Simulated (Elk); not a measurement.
## Energy-loss spectra of BeS at finite momentum

What would EELS show for BeS at finite q? The cell comes from an older database entry, whose edges can differ from later determinations, mostly by under a per cent.

Program: Elk 11.2.3 (patched build). Level of theory: DFT, PBE, all-electron APW+lo, Dirac cores, scalar-relativistic bands, RPA, finite momentum transfer. Results are calculated unless marked as measured.

The database entry behind the starting cell differs from later determinations by our own check (0.1 to 0.3 % short, probably kX units), so it need not match the best structure at ambient conditions.

### 1. The starting structure

The structure is cubic, space group F-43m (No. 216). The conventional cell has a = 4.850 Å, b = 4.850 Å, c = 4.850 Å, α = 90.00°, β = 90.00°, γ = 90.00°. Nearest to S lie 4 Be at 2.10 Å. Nearest to Be lie 4 S at 2.10 Å. Farther neighbours and most contacts between anions are not listed.

Coordinates:

```cif
data_structure
_symmetry_space_group_name_H-M 'P 1'
_symmetry_Int_Tables_number 1
_cell_length_a 3.4295
_cell_length_b 3.4295
_cell_length_c 3.4295
_cell_angle_alpha 60.000
_cell_angle_beta 60.000
_cell_angle_gamma 60.000
_cell_volume 28.52
loop_
_atom_site_label
_atom_site_type_symbol
_atom_site_fract_x
_atom_site_fract_y
_atom_site_fract_z
_atom_site_occupancy
S1 S 0.75000 0.75000 0.75000 1
Be2 Be 0.00000 0.00000 0.00000 1
```

### 2. Ground state

First the ground state: is it a metal or has it a gap?

This step: DFT, PBE, all-electron APW+lo, Dirac cores, scalar-relativistic bands, ground state (Elk 11.2.3 (patched build)).

elk.in

```
tasks
  0
  120

xctype
  20

nempty
  14

lorbcnd
  .true.

rgkmax
  7.0

swidth
  0.0018375

maxscl
  100

epsengy
  1e-05

sppath
  './'

avec
  0.000000000000 4.582585852217 4.582585852217
  4.582585852217 0.000000000000 4.582585852217
  4.582585852217 4.582585852217 0.000000000000

atoms
  2
  'S.in'
  1
  0.750000000000 0.750000000000 0.750000000000   0.000 0.000 0.000
  'Be.in'
  1
  0.000000000000 0.000000000000 0.000000000000   0.000 0.000 0.000

ngridk
  12 12 12
```

The run is started by

```console
OMP_NUM_THREADS=4 elk
```

Numbers of over 12 decimals in the logs are rounded to 6 here.

The program printed:

```text
┌─────────────────────────┐
│ Elk code version 11.2.3 │
└─────────────────────────┘

All units are atomic (Hartree, Bohr, etc.)

┌─────────────────────────────────────────────────┐
│ Ground-state run starting from atomic densities │
└─────────────────────────────────────────────────┘

Lattice vectors :
   0.000000000       4.582585852       4.582585852
   4.582585852       0.000000000       4.582585852
   4.582585852       4.582585852       0.000000000

Reciprocal lattice vectors :
 -0.6855502013      0.6855502013      0.6855502013
[...]
interstitial                :    2.654970981
 muffin-tins (core leakage)
  species : 1 (S)
   atom 1                    :    14.56465204     (  0.9646455532E-04)
  species : 2 (Be)
   atom 1                    :    2.780376982     (  0.1384968965E-02)
 total in muffin-tins        :    17.34502902
 total calculated charge     :    19.99848960
 total charge                :    20.00000000
 error                       :   0.1510399457E-02

┌──────────────────────────────┐
│ Self-consistent loop stopped │
└──────────────────────────────┘

Warning : core states of species 2 leak from the muffin-tin :   0.1384968965E-02

Wrote STATE.OUT
[key lines of the parts left out:]
total energy                :     -414.04527460862
```

The job ended after 14 s (4 threads of Arm Neoverse V2, shared host; peak memory 0.1 GiB).

Read-outs, printed or worked out from the files:

- total energy: -414.0 Ha
- Fermi energy: 5.131 eV
- DOS at the Fermi level: 2.00e-9 states/eV/cell
- gap on the k-mesh: 3.121 eV
- direct gap on the mesh: 5.695 eV

There is a gap, 3.12 eV on this mesh (points off the mesh can give less).

### 3. Loss at finite momentum

The inverse dielectric function at finite momentum is what electrons and inelastic X-rays measure.

This step: DFT, PBE, all-electron APW+lo, Dirac cores, scalar-relativistic bands, RPA, finite momentum transfer (Elk 11.2.3 (patched build)).

Changes to elk.in since step 2:

```diff
@@ -1,4 +1,12 @@
 tasks
-  0
-  120
+  320
+
+fxctype
+  1
+
+gmaxrf
+  2.2
+
+vecql
+  0.250000000000 0.000000000000 0.000000000000
 
@@ -17,9 +25,7 @@
 swidth
-  0.0018375
+  0.0055124
 
-maxscl
-  100
-
-epsengy
-  1e-05
+wplot
+  400 100 0
+  0.0 1.10248
```

The run is started by

```console
OMP_NUM_THREADS=4 elk
```

The program printed:

```text
┌─────────────────────────────────┐
│ Elk code version 11.2.3 started │
└─────────────────────────────────┘

Info(readinput): the functional depends on the density's gradient
 muffin-tin radial points multiplied by    2.00000
 (not where nrmtscf is given)

┌────────────────────┐
│ Current task : 320 │
└────────────────────┘
Info(checkmt): changed muffin-tin radius of species 1 (S) from   2.2000 to   2.1552
Info(checkmt): changed muffin-tin radius of species 2 (Be) from   1.8000 to   1.7634

Info(findsymcrys): atomic basis shift (lattice) :
  0.2500000000      0.2500000000      0.2500000000
See GEOMETRY.OUT for new atomic positions

Info(tddftlr):
 Dielectric tensor written to EPSILON_TDDFT.OUT
 Inverse written to EPSINV_TDDFT.OUT
 q-vector (lattice coordinates) :
  0.2500000000       0.000000000       0.000000000
 q-vector length :   0.2968519450

┌──────────────────┐
│ Elk code stopped │
└──────────────────┘
```

The job ended after 34 s (4 threads; peak memory 0.07 GiB; 2.3 min of CPU time).

Numbers from this step:

```
centre of weight of the strongest loss peak in the window : 22.35 eV
```

|q| = 0.56 Å⁻¹. The momentum lies along (-0.58, 0.58, 0.58). Loss function −Im 1/ε(q,E), q = 0.56 Å⁻¹ against energy loss; read off at these points:

```
energy loss (eV)  loss function −Im 1/ε(q,E), q = 0.56 Å⁻¹
             1.0                                    6.8e-4
             2.0                                   0.00141
             3.0                                   0.00226
             4.0                                   0.00348
             5.0                                    0.0102
             6.0                                    0.0203
             7.0                                    0.0408
             8.0                                    0.0628
             9.0                                    0.0973
            10.0                                     0.151
            11.0                                     0.224
            12.0                                     0.331
            13.0                                     0.322
            14.0                                     0.474
            15.0                                     0.604
            16.0                                     0.806
            17.0                                      1.01
            18.0                                      1.17
            19.0                                      1.32
            20.0                                      1.68
            21.0                                      2.00
            22.0                                      2.29
            22.9                                      2.80
            23.0                                      2.69
            24.0                                      1.88
            25.0                                      1.24
            26.0                                      1.08
            27.0                                     0.734
            28.0                                     0.692
            29.0                                     0.462
```

The loss function −Im 1/ε(q,E), q = 0.56 Å⁻¹ has its highest peak at 22.9 eV.

### 4. Outcome

```
centre of weight of the strongest loss peak in the window (loss at finite momentum, q = 0.56 per Å) : 22.3 eV
```

In words: At q = 0.56 Å⁻¹ the loss function has distinct maxima near 22.8 eV. Heights and fine structure depend on the k-mesh and the broadening typed. The window ends at 30 eV, and stronger loss can lie above it. Excitons are missing, and the PBE gap shifts the onset of loss.

[Machine, clock and banner lines and Python warnings are left out of the logs.]

[Logs are printed without paths, hosts, clocks, repeated set-up lines and the standing remarks that a program may print on its own settings, such as how far it seeks lower states.]

[Hosts, paths, dates, database ids (printed as entryN), source tags and the programs' standing remarks are cut or masked in the printed files.]
